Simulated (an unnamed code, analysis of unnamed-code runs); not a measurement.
# Migration in Ge3N4 (P6_3/m): H turning about N, charge +1

Aim: the barrier of one jump in Ge3N4 (P6_3/m) at charge +1: H turning about N. The model is a cell of 56 host atoms with 1 H put in; H is the atom that moves.

Program: the unnamed code. Level of theory: plane-wave PAW DFT, PBEsol; relaxation of all atoms of a defect supercell at fixed charge in a uniform background; PAW set soft_1. Results are calculated unless marked as measured.

## 1. Set-up

The cell holds 57 atoms: 24 Ge, 32 N and 1 H. Its edges and angles: a = 8.057 Å, b = 8.057 Å, c = 12.339 Å, α = 90.0°, β = 90.0°, γ = 120.0°. It derives from Ge3N4 (space group P6_3/m). Nearest the centre at fractional (0.269, 0.666, 0.562): N36 at 0.52 Å, H57 at 0.89 Å, Ge34 at 1.37 Å, Ge31 at 1.98 Å, Ge30 at 2.26 Å, N40 at 2.60 Å, N26 at 2.60 Å, N41 at 2.69 Å. The cell carries charge +1.

Structure file:

```xyz
57
Lattice="8.0573 0.0000 0.0000 -4.0286 6.9778 0.0000 0.0000 0.0000 12.3386" Properties=species:S:1:pos:R:3 pbc="T T T"
Ge    5.7366    1.6549    2.3135
Ge    1.4352    5.7955    0.7712
Ge    0.2728    2.8372    0.7712
Ge    3.7558    4.1406    2.3135
Ge    2.5935    1.1823    2.3135
Ge   -1.7080    5.3229    0.7712
N     4.0286    2.3259    2.3135
N     0.0000    4.6519    0.7712
N     1.4706    6.7978    2.3135
N     2.9055    4.6725    0.7712
N     6.6223    2.1253    0.7712
N    -2.5937    4.8525    2.3135
N     2.5580    0.1800    0.7712
N     1.1231    2.3053    2.3135
Ge    5.7366    1.6549    5.3981
Ge    1.4352    5.7955    3.8558
Ge    0.2728    2.8372    3.8558
Ge    3.7558    4.1406    5.3981
Ge    2.5935    1.1823    5.3981
Ge   -1.7080    5.3229    3.8558
N     4.0286    2.3259    5.3981
N     0.0000    4.6519    3.8558
N     1.4706    6.7978    5.3981
N     2.9055    4.6725    3.8558
N     6.6223    2.1253    3.8558
N    -2.5937    4.8525    5.3981
N     2.5580    0.1800    3.8558
N     1.1231    2.3053    5.3981
Ge    5.7366    1.6549    8.4828
Ge    1.4352    5.7955    6.9405
Ge    0.2728    2.8372    6.9405
Ge    3.7558    4.1406    8.4828
Ge    2.5935    1.1823    8.4828
Ge   -1.7080    5.3229    6.9405
N     4.0286    2.3259    8.4828
N     0.0000    4.6519    6.9405
N     1.4706    6.7978    8.4828
N     2.9055    4.6725    6.9405
N     6.6223    2.1253    6.9405
N    -2.5937    4.8525    8.4828
N     2.5580    0.1800    6.9405
N     1.1231    2.3053    8.4828
Ge    5.7366    1.6549   11.5674
Ge    1.4352    5.7955   10.0251
Ge    0.2728    2.8372   10.0251
Ge    3.7558    4.1406   11.5674
Ge    2.5935    1.1823   11.5674
Ge   -1.7080    5.3229   10.0251
N     4.0286    2.3259   11.5674
N     0.0000    4.6519   10.0251
N     1.4706    6.7978   11.5674
N     2.9055    4.6725   10.0251
N     6.6223    2.1253   10.0251
N    -2.5937    4.8525   11.5674
N     2.5580    0.1800   10.0251
N     1.1231    2.3053   11.5674
H    -0.5217    5.5409    6.9405
```

The cell's shortest repeat is 8.1 Å.

## 2. Relaxation of the start point, charge +1

A barrier is counted from a minimum, so both ends are relaxed first. Small random displacements break the symmetry of the ideal sites, so that the defect can distort if it gains by it. The charge of +1 is set by the electron count, and a uniform background keeps the cell neutral.

Input file qp1.start/input.yaml:

```yaml
crystal:
  lattice:
    - [8.05725114, -3.0e-08, 0.0]
    - [-4.02862554, 6.97778418, 0.0]
    - [0.0, 0.0, 12.33860571]
  atoms:
    - { symbol: Ge, position: [0.83056246, 0.23716216, 0.1875] }
    - { symbol: Ge, position: [0.5934003, 0.83056246, 0.0625] }
    - { symbol: Ge, position: [0.23716216, 0.4065997, 0.0625] }
    - { symbol: Ge, position: [0.76283784, 0.5934003, 0.1875] }
    - { symbol: Ge, position: [0.4065997, 0.16943754, 0.1875] }
    - { symbol: Ge, position: [0.16943754, 0.76283784, 0.0625] }
    - { symbol: "N", position: [0.66666667, 0.33333333, 0.1875] }
    - { symbol: "N", position: [0.33333333, 0.66666667, 0.0625] }
    - { symbol: "N", position: [0.66961934, 0.97420195, 0.1875] }
    - { symbol: "N", position: [0.69541739, 0.66961934, 0.0625] }
    - { symbol: "N", position: [0.97420195, 0.30458261, 0.0625] }
    - { symbol: "N", position: [0.02579805, 0.69541739, 0.1875] }
    - { symbol: "N", position: [0.33038066, 0.02579805, 0.0625] }
    - { symbol: "N", position: [0.30458261, 0.33038066, 0.1875] }
    - { symbol: Ge, position: [0.83056246, 0.23716216, 0.4375] }
    - { symbol: Ge, position: [0.5934003, 0.83056246, 0.3125] }
    - { symbol: Ge, position: [0.23716216, 0.4065997, 0.3125] }
    - { symbol: Ge, position: [0.76283784, 0.5934003, 0.4375] }
    - { symbol: Ge, position: [0.4065997, 0.16943754, 0.4375] }
    - { symbol: Ge, position: [0.16943754, 0.76283784, 0.3125] }
    - { symbol: "N", position: [0.66666667, 0.33333333, 0.4375] }
    - { symbol: "N", position: [0.33333333, 0.66666667, 0.3125] }
    - { symbol: "N", position: [0.66961934, 0.97420195, 0.4375] }
    - { symbol: "N", position: [0.69541739, 0.66961934, 0.3125] }
    - { symbol: "N", position: [0.97420195, 0.30458261, 0.3125] }
    - { symbol: "N", position: [0.02579805, 0.69541739, 0.4375] }
    - { symbol: "N", position: [0.33038066, 0.02579805, 0.3125] }
    - { symbol: "N", position: [0.30458261, 0.33038066, 0.4375] }
    - { symbol: Ge, position: [0.83056246, 0.23716216, 0.6875] }
    - { symbol: Ge, position: [0.5934003, 0.83056246, 0.5625] }
    - { symbol: Ge, position: [0.23716216, 0.4065997, 0.5625] }
    - { symbol: Ge, position: [0.76283784, 0.5934003, 0.6875] }
    - { symbol: Ge, position: [0.4065997, 0.16943754, 0.6875] }
    - { symbol: Ge, position: [0.16943754, 0.76283784, 0.5625] }
    - { symbol: "N", position: [0.66666667, 0.33333333, 0.6875] }
    - { symbol: "N", position: [0.33333333, 0.66666667, 0.5625] }
    - { symbol: "N", position: [0.66961934, 0.97420195, 0.6875] }
    - { symbol: "N", position: [0.69541739, 0.66961934, 0.5625] }
    - { symbol: "N", position: [0.97420195, 0.30458261, 0.5625] }
    - { symbol: "N", position: [0.02579805, 0.69541739, 0.6875] }
    - { symbol: "N", position: [0.33038066, 0.02579805, 0.5625] }
    - { symbol: "N", position: [0.30458261, 0.33038066, 0.6875] }
    - { symbol: Ge, position: [0.83056246, 0.23716216, 0.9375] }
    - { symbol: Ge, position: [0.5934003, 0.83056246, 0.8125] }
    - { symbol: Ge, position: [0.23716216, 0.4065997, 0.8125] }
    - { symbol: Ge, position: [0.76283784, 0.5934003, 0.9375] }
    - { symbol: Ge, position: [0.4065997, 0.16943754, 0.9375] }
    - { symbol: Ge, position: [0.16943754, 0.76283784, 0.8125] }
    - { symbol: "N", position: [0.66666667, 0.33333333, 0.9375] }
    - { symbol: "N", position: [0.33333333, 0.66666667, 0.8125] }
    - { symbol: "N", position: [0.66961934, 0.97420195, 0.9375] }
    - { symbol: "N", position: [0.69541739, 0.66961934, 0.8125] }
    - { symbol: "N", position: [0.97420195, 0.30458261, 0.8125] }
    - { symbol: "N", position: [0.02579805, 0.69541739, 0.9375] }
    - { symbol: "N", position: [0.33038066, 0.02579805, 0.8125] }
    - { symbol: "N", position: [0.30458261, 0.33038066, 0.9375] }
    - { symbol: H, position: [0.332286, 0.794075, 0.5625] }
total_charge: 1
basis:
  ecutwfc: 420
  xc_grid: 2
hamiltonian:
  xc: pbesol
  pseudopotentials: { kind: paw, paw: { folder: soft_1 }, xc_functional: pbe }
kpoints:
  mp_grid: { grid: [1, 1, 1], shift: [0.25, 0.25, 0.25] }
scf:
  occupations: { method: fixed }
  max_iter: 120
output:
  forces: true
relax:
  f_tol: 0.02
  max_steps: 70
  random_displacement: { amplitude: 0.03, seed: 2387 }
```

Command:

```
$ dft run input.yaml --threads 4 --pin off --max-ram 8478MiB --backend cpu --events-out ev --progress --plain --runs-dir out
```

Numbers of over 12 decimals in the logs are rounded to 6 here.

The log of the run:

```text
[... repeated set-up lines and file paths are left out, and long positions are rounded to six places ...]
The last accepted step is kept in <dir> (removed where the run ends without a failure and the disk answers)
Engine: dft, aarch64-unknown-linux-gnu
Pseudopotentials: kind: paw
Pseudopotential: Ge, paw, valence charge 14, recommended cutoff 420 eV (normal), soft_1/Ge.paw
Pseudopotential: N, paw, valence charge 5, recommended cutoff 420 eV (normal), soft_1/N.paw
Pseudopotential: H, paw, valence charge 1, recommended cutoff 420 eV (normal), soft_1/H.paw
Functional definition: PBEsol
  exchange = pbesol_x
  correlation = pbesol_c
Crystal: 57 atoms, lattice volume = 693.698 Å³
Basis set: ecut = 420 eV, 13655 PW (Γ), exchange–correlation on 108×108×180 points (8 copies of the dense FFT grid, shifted against one another)
Bands: 305, of which v1, the nominal top of the filled ones, is band 248 counted from 1 (247 counted from 0)
Symmetry: 1 space group operations
k-points: 1
Non-local potential: Ge, projectors of the file, l = 0: 2, l = 1: 2, l = 2: 3, l = 3: 1
Non-local potential: N, projectors of the file, l = 0: 2, l = 1: 2, l = 2: 1
Non-local potential: H, projectors of the file, l = 0: 2, l = 1: 1
PAW form: soft (Blöchl's): semilocal exchange-correlation on the pseudo side does not see the compensation charge
PAW frozen core: Ge, regenerated for the run's functional, and the local potential with it (the file was generated under x = pbe(κ = 0.804, μ = 0.219515), c = pbe(β = 0.066725))
PAW frozen core: N, regenerated for the run's functional, and the local potential with it (the file was generated under x = pbe(κ = 0.804, μ = 0.219515), c = pbe(β = 0.066725))
PAW one-centre angular grid: Ge, 590 points (default); XC on 64 Gauss nodes
PAW one-centre angular grid: N, 110 points (default); XC on 64 Gauss nodes
PAW one-centre angular grid: H, 110 points (default); XC on 64 Gauss nodes
Initial density: superposition of atomic densities (chi_scale 0.1, normalization cell, long waves kept (reshape's long-wave potential 0.05 eV rms))
Initial wavefunctions: pseudopotential atomic-orbital guess
Functional: x = pbesol(κ = 0.804, μ = 0.123457), c = pbesol(β = 0.046)
SCF iter   1: F=—  HF=-114249.588103 eV  |F-HF|=—  |Δ(HF+E_count)|=         —  Δρ=1.19e-1  dr2=9.07e1  ethr=3.10e-3  ⟨swp⟩=5.0  Hψ=925  notcnv=0  defer=54
preconditioner: auto → Resta (q_TF=auto, 2.580 Å⁻¹)  ε∞=3.1  [insulator: Δε(μ)=3.911 eV  Ē_g=21.802 eV  n_scr=196 (ndim 8)  ℏωp=31.4 eV  f_vac=0.052  ε∞_Penn≈3.1]
SCF iter   2: F=—  HF=-114224.620760 eV  |F-HF|=—  |Δ(HF+E_count)|=    2.50e1  Δρ=4.47e-2  dr2=6.93e0  ethr=3.10e-3  ⟨swp⟩=3.0  Hψ=465  notcnv=0  defer=55
SCF iter   3: F=—  HF=-114223.304784 eV  |F-HF|=—  |Δ(HF+E_count)|=    1.32e0  Δρ=1.97e-2  dr2=1.68e0  ethr=1.40e-3  ⟨swp⟩=2.0  Hψ=333  notcnv=0  defer=55
SCF iter   4: F=—  HF=-114223.017083 eV  |F-HF|=—  |Δ(HF+E_count)|=   2.88e-1  Δρ=3.15e-3  dr2=8.17e-2  ethr=3.39e-4  ⟨swp⟩=2.0  Hψ=382  notcnv=0  defer=55
SCF iter   5: F=—  HF=-114222.987087 eV  |F-HF|=—  |Δ(HF+E_count)|=   3.00e-2  Δρ=1.61e-3  dr2=1.63e-2  ethr=1.65e-5  ⟨swp⟩=3.0  Hψ=504  notcnv=0  defer=55
SCF iter   6: F=—  HF=-114223.003738 eV  |F-HF|=—  |Δ(HF+E_count)|=   1.67e-2  Δρ=6.45e-4  dr2=3.37e-3  ethr=3.28e-6  ⟨swp⟩=3.0  Hψ=498  notcnv=0  defer=55
SCF iter   7: F=—  HF=-114223.004444 eV  |F-HF|=—  |Δ(HF+E_count)|=   7.06e-4  Δρ=2.13e-4  dr2=4.64e-4  ethr=6.79e-7  ⟨swp⟩=2.0  Hψ=555  notcnv=0  defer=55
SCF iter   8: F=—  HF=-114223.005108 eV  |F-HF|=—  |Δ(HF+E_count)|=   6.64e-4  Δρ=7.58e-5  dr2=7.85e-5  ethr=9.35e-8  ⟨swp⟩=3.0  Hψ=617  notcnv=0  defer=55
SCF iter   9: F=—  HF=-114223.005304 eV  |F-HF|=—  |Δ(HF+E_count)|=   1.96e-4  Δρ=5.52e-5  dr2=2.47e-5  ethr=1.58e-8  ⟨swp⟩=3.0  Hψ=510  notcnv=0  defer=55
SCF iter  10: F=-114223.005314 eV  HF=-114223.005312 eV  |F-HF|=1.67e-6  |Δ(HF+E_count)|=   8.33e-6  Δρ=1.41e-5  dr2=1.50e-6  ethr=2.02e-9  ⟨swp⟩=4.0  Hψ=1053  notcnv=0
SCF 1 converged in 10 iterations: F = -114223.005314 eV  dr2 = 1.50e-6
  greatest PAW one-centre occupation: 0.999 electrons in one spin orbital (limit 2), on the Ge atom at site 33 (counted from 0), in its partial waves of l = 2
relax step   1: F+E_penalty+E_count = -114223.00531397 eV  Δ(F+E_penalty+E_count) = +0.000e0 eV  max|allowed force component| = 1.888e1 eV/Å  Δτ_max = 0.0000 Å  (10 SCF iters, dr2 threshold 1.00e-5 eV, accepted)
[... the SCF cycles and remarks between the steps are left out from here to the last step ...]
relax step   2: F+E_penalty+E_count = -114226.02098700 eV  Δ(F+E_penalty+E_count) = -3.016e0 eV  max|allowed force component| = 8.525e0 eV/Å  Δτ_max = 0.1159 Å  (6 SCF iters, dr2 threshold 1.00e-4 eV, accepted)
relax step   3: F+E_penalty+E_count = -114227.35889600 eV  Δ(F+E_penalty+E_count) = -1.338e0 eV  max|allowed force component| = 2.207e0 eV/Å  Δτ_max = 0.1630 Å  (6 SCF iters, dr2 threshold 1.00e-4 eV, accepted)
relax step   4: F+E_penalty+E_count = -114227.72117302 eV  Δ(F+E_penalty+E_count) = -3.623e-1 eV  max|allowed force component| = 1.280e0 eV/Å  Δτ_max = 0.2000 Å  (5 SCF iters, dr2 threshold 1.00e-4 eV, accepted)
relax step   5: F+E_penalty+E_count = -114228.04446970 eV  Δ(F+E_penalty+E_count) = -3.233e-1 eV  max|allowed force component| = 1.615e0 eV/Å  Δτ_max = 0.1965 Å  (5 SCF iters, dr2 threshold 1.00e-4 eV, accepted)
relax step   6: F+E_penalty+E_count = -114228.35949325 eV  Δ(F+E_penalty+E_count) = -3.150e-1 eV  max|allowed force component| = 2.356e0 eV/Å  Δτ_max = 0.1953 Å  (5 SCF iters, dr2 threshold 1.00e-4 eV, accepted)
relax step   7: F+E_penalty+E_count = -114228.74903339 eV  Δ(F+E_penalty+E_count) = -3.895e-1 eV  max|allowed force component| = 2.471e0 eV/Å  Δτ_max = 0.1906 Å  (5 SCF iters, dr2 threshold 1.00e-4 eV, accepted)
relax step   8: F+E_penalty+E_count = -114229.17570157 eV  Δ(F+E_penalty+E_count) = -4.267e-1 eV  max|allowed force component| = 2.134e0 eV/Å  Δτ_max = 0.1904 Å  (5 SCF iters, dr2 threshold 1.00e-4 eV, accepted)
relax step   9: F+E_penalty+E_count = -114229.55494477 eV  Δ(F+E_penalty+E_count) = -3.792e-1 eV  max|allowed force component| = 1.606e0 eV/Å  Δτ_max = 0.1928 Å  (5 SCF iters, dr2 threshold 1.00e-4 eV, accepted)
relax step  10: F+E_penalty+E_count = -114229.86566848 eV  Δ(F+E_penalty+E_count) = -3.107e-1 eV  max|allowed force component| = 1.273e0 eV/Å  Δτ_max = 0.2000 Å  (5 SCF iters, dr2 threshold 1.00e-4 eV, accepted)
relax step  11: F+E_penalty+E_count = -114230.08171720 eV  Δ(F+E_penalty+E_count) = -2.160e-1 eV  max|allowed force component| = 5.982e-1 eV/Å  Δτ_max = 0.1949 Å  (5 SCF iters, dr2 threshold 1.00e-4 eV, accepted)
relax step  12: F+E_penalty+E_count = -114230.16876982 eV  Δ(F+E_penalty+E_count) = -8.705e-2 eV  max|allowed force component| = 1.852e-1 eV/Å  Δτ_max = 0.1878 Å  (5 SCF iters, dr2 threshold 7.91e-5 eV, accepted)
relax step  13: F+E_penalty+E_count = -114230.15772303 eV  Δ(F+E_penalty+E_count) = +1.105e-2 eV  max|allowed force component| = 3.313e-1 eV/Å  Δτ_max = 0.0380 Å  (6 SCF iters, dr2 threshold 3.29e-6 eV, rejected (line search))
relax step  14: F+E_penalty+E_count = -114230.17563624 eV  Δ(F+E_penalty+E_count) = -6.866e-3 eV  max|allowed force component| = 7.444e-2 eV/Å  Δτ_max = 0.0142 Å  (7 SCF iters, accepted)
relax step  15: F+E_penalty+E_count = -114230.17559340 eV  Δ(F+E_penalty+E_count) = +4.283e-5 eV  max|allowed force component| = 1.030e-1 eV/Å  Δτ_max = 0.0049 Å  (4 SCF iters, dr2 threshold 5.31e-7 eV, rejected (line search))
relax step  16: F+E_penalty+E_count = -114230.17578577 eV  Δ(F+E_penalty+E_count) = -1.495e-4 eV  max|allowed force component| = 3.173e-2 eV/Å  Δτ_max = 0.0025 Å  (5 SCF iters, accepted)
SCF iter   1: F=—  HF=-114230.175585 eV  |F-HF|=—  |Δ(HF+E_count)|=         —  Δρ=7.83e-5  dr2=1.99e-5  ethr=6.26e-8  ⟨swp⟩=2.0  Hψ=467  notcnv=0  defer=53
SCF iter   2: F=—  HF=-114230.175817 eV  |F-HF|=—  |Δ(HF+E_count)|=   2.32e-4  Δρ=3.77e-5  dr2=4.44e-6  ethr=4.02e-9  ⟨swp⟩=2.0  Hψ=458  notcnv=0  defer=52
SCF iter   3: F=—  HF=-114230.175816 eV  |F-HF|=—  |Δ(HF+E_count)|=   8.47e-7  Δρ=1.21e-5  dr2=8.04e-7  ethr=8.95e-10  ⟨swp⟩=2.0  Hψ=501  notcnv=0  defer=52
SCF iter   4: F=-114230.175816 eV  HF=-114230.175816 eV  |F-HF|=6.26e-9  |Δ(HF+E_count)|=   1.34e-7  Δρ=2.93e-6  dr2=4.86e-8  ethr=2.02e-11  ⟨swp⟩=3.0  Hψ=1030  notcnv=0
SCF 17 converged in 4 iterations: F = -114230.175816 eV  dr2 = 4.86e-8
relax step  17: F+E_penalty+E_count = -114230.17581596 eV  Δ(F+E_penalty+E_count) = -3.019e-5 eV  max|allowed force component| = 2.039e-3 eV/Å  Δτ_max = 0.0012 Å  (4 SCF iters, accepted)
SCF converged after 4 iterations
Free energy (F): -114230.175816 eV
Harris-Foulkes:  -114230.175816 eV  (|F-HF|=6.26e-9)
Internal energy: -114230.175816 eV  (E = F + TS)
E sigma→0 (E₀):  -114230.175816 eV
Fermi energy:    8.597527 eV
--- Per-component energies (eV) ---
  E_band       = -3301.918435
  E_kinetic    = 6367.525354
  E_local      = -61301.082284  (includes V_loc(G=0)·N_el)
  E_nonlocal   = 6534.676145
  E_hartree    = 28475.725332
  E_xc         = -3561.278918
  E_vxc        = -3931.128229  (∫ρ·V_xc dr)
  E_paw        = -51444.558022  (= ΣΔE_a)
  E_vpaw       = -7923.389215  (= ΣTr[D̂ρ^β])
  E_aug_tail   = 0.027820  (compensation charges beyond the density's cutoff)
  E_ewald      = -39324.140913
  E_core_change = 22.929669  (= ΣΔE_core)
  E_smearing   = -0.000000  (= −TS)
  E_closure    = 0.000000  (closes the sum)
  E_deformation_potential = 16.163449  (in the stress; not in F)
  Σ components = -114230.175816   (vs F -114230.175816, Δ=0.00e0)
--- Forces (eV/Å), atoms counted from 1 ---
  atom   1  Ge     0.00055996    -0.00034764     0.00076895
  atom   2  Ge    -0.00028257    -0.00003961    -0.00012304
  [... 23 atoms left out ...]
  atom  26  N     -0.00040715     0.00040430     0.00023047
  [... 3 atoms left out ...]
  atom  30  Ge     0.00016482    -0.00154949     0.00046717
  atom  31  Ge    -0.00083149     0.00094347    -0.00033521
  [... 2 atoms left out ...]
  atom  34  Ge    -0.00005759    -0.00182019    -0.00031577
  [... 1 atom left out ...]
  atom  36  N     -0.00038808     0.00154731     0.00101864
  [... 2 atoms left out ...]
  atom  39  N      0.00068268     0.00022721     0.00012669
  atom  40  N      0.00024045     0.00019342     0.00015989
  atom  41  N      0.00031742     0.00092372     0.00081678
  [... 8 atoms left out ...]
  atom  50  N      0.00039137     0.00024148    -0.00059508
  [... 6 atoms left out ...]
  atom  57  H     -0.00002629     0.00055447    -0.00037915
  max |Σ_I F_I| component: 1.15e-4 eV/Å
--- Relaxed structure (17 steps of the walk, 15 accepted, 0 SCFs on fresh bases) ---
  F+E_penalty+E_count = -114230.17581596 eV   max|allowed force component| = 2.039e-3 eV/Å
  atoms:
    - { symbol: Ge, position: [0.830390, 0.239717, 0.185392] }
    - { symbol: Ge, position: [0.592600, 0.832285, 0.060890] }
    [... 23 atoms left out ...]
    - { symbol: N, position: [0.023896, 0.693416, 0.434884] }
    [... 3 atoms left out ...]
    - { symbol: Ge, position: [0.604765, 0.839987, 0.559598] }
    - { symbol: Ge, position: [0.231424, 0.394836, 0.559774] }
    [... 2 atoms left out ...]
    - { symbol: Ge, position: [0.160461, 0.768804, 0.559753] }
    [... 1 atom left out ...]
    - { symbol: N, position: [0.332066, 0.667332, 0.576630] }
    [... 2 atoms left out ...]
    - { symbol: N, position: [0.973073, 0.304562, 0.560484] }
    - { symbol: N, position: [0.023410, 0.696306, 0.685890] }
    - { symbol: N, position: [0.330524, 0.028473, 0.560255] }
    [... 8 atoms left out ...]
    - { symbol: N, position: [0.331909, 0.667261, 0.800136] }
    [... 6 atoms left out ...]
    - { symbol: H, position: [0.332265, 0.667424, 0.664927] }
```

The job ended after 2 min (4 threads of Arm Neoverse V2, shared host; peak memory 1.3 GiB; 7.7 min of CPU time).

Step by step:

```
step  energy less that of the first step (eV)  largest force component (eV/Å)
   1                                   0.0000                         18.8786
   2                                  -3.0157                          8.5245
   3                                  -4.3536                          2.2072
   4                                  -4.7159                          1.2797
   5                                  -5.0392                          1.6151
   6                                  -5.3542                          2.3559
   7                                  -5.7437                          2.4714
   8                                  -6.1704                          2.1342
   9                                  -6.5496                          1.6061
  10                                  -6.8604                          1.2728
  11                                  -7.0764                          0.5982
  12                                  -7.1635                          0.1852
  13                                  -7.1524                          0.3313
  14                                  -7.1703                          0.0744
  15                                  -7.1703                          0.1030
  16                                  -7.1705                          0.0317
  17                                  -7.1705                          0.0020
```

Relaxation steps 13, 15 were tried and not accepted.

The atoms that moved most (Å, from the sites as typed, ahead of the random displacement, the mean shift of all atoms taken out):

```
atom      dx      dy      dz  length
 H57   0.512  -0.881   1.262   1.622
 N36  -0.011   0.008   0.172   0.173
 N50  -0.012   0.007  -0.155   0.155
Ge34  -0.094   0.045  -0.036   0.110
Ge30   0.056   0.069  -0.038   0.096
Ge31   0.003  -0.079  -0.036   0.087
 N22  -0.010   0.010   0.084   0.085
 N23  -0.044   0.022  -0.037   0.062
```

Neighbours of H57 at the end:

```
atom  distance (Å)
 N36         1.089
 N50         1.668
Ge31         2.320
Ge30         2.322
Ge34         2.323
Ge45         2.596
Ge44         2.596
Ge48         2.598
 N37         2.614
 N42         2.623
 N40         2.625
```

Read from the output:

- free energy: -114230.1758 eV
- r.m.s. move of the farther half of the atoms: 0.01582 Å
- largest move from the ideal geometry of this structure, a common shift of the far atoms taken out: 1.653 Å

The relaxation gained 7.171 eV and ended with a largest force component of 0.0020 eV/Å.

(Part 1 of 2 ends here.)

[Logs are printed without paths, hosts, clocks, repeated set-up lines and the standing remarks that a program may print on its own settings, such as how far it seeks lower states.]

[Hosts, paths, dates, database ids (printed as entryN), source tags and the programs' standing remarks are cut or masked in the printed files.]
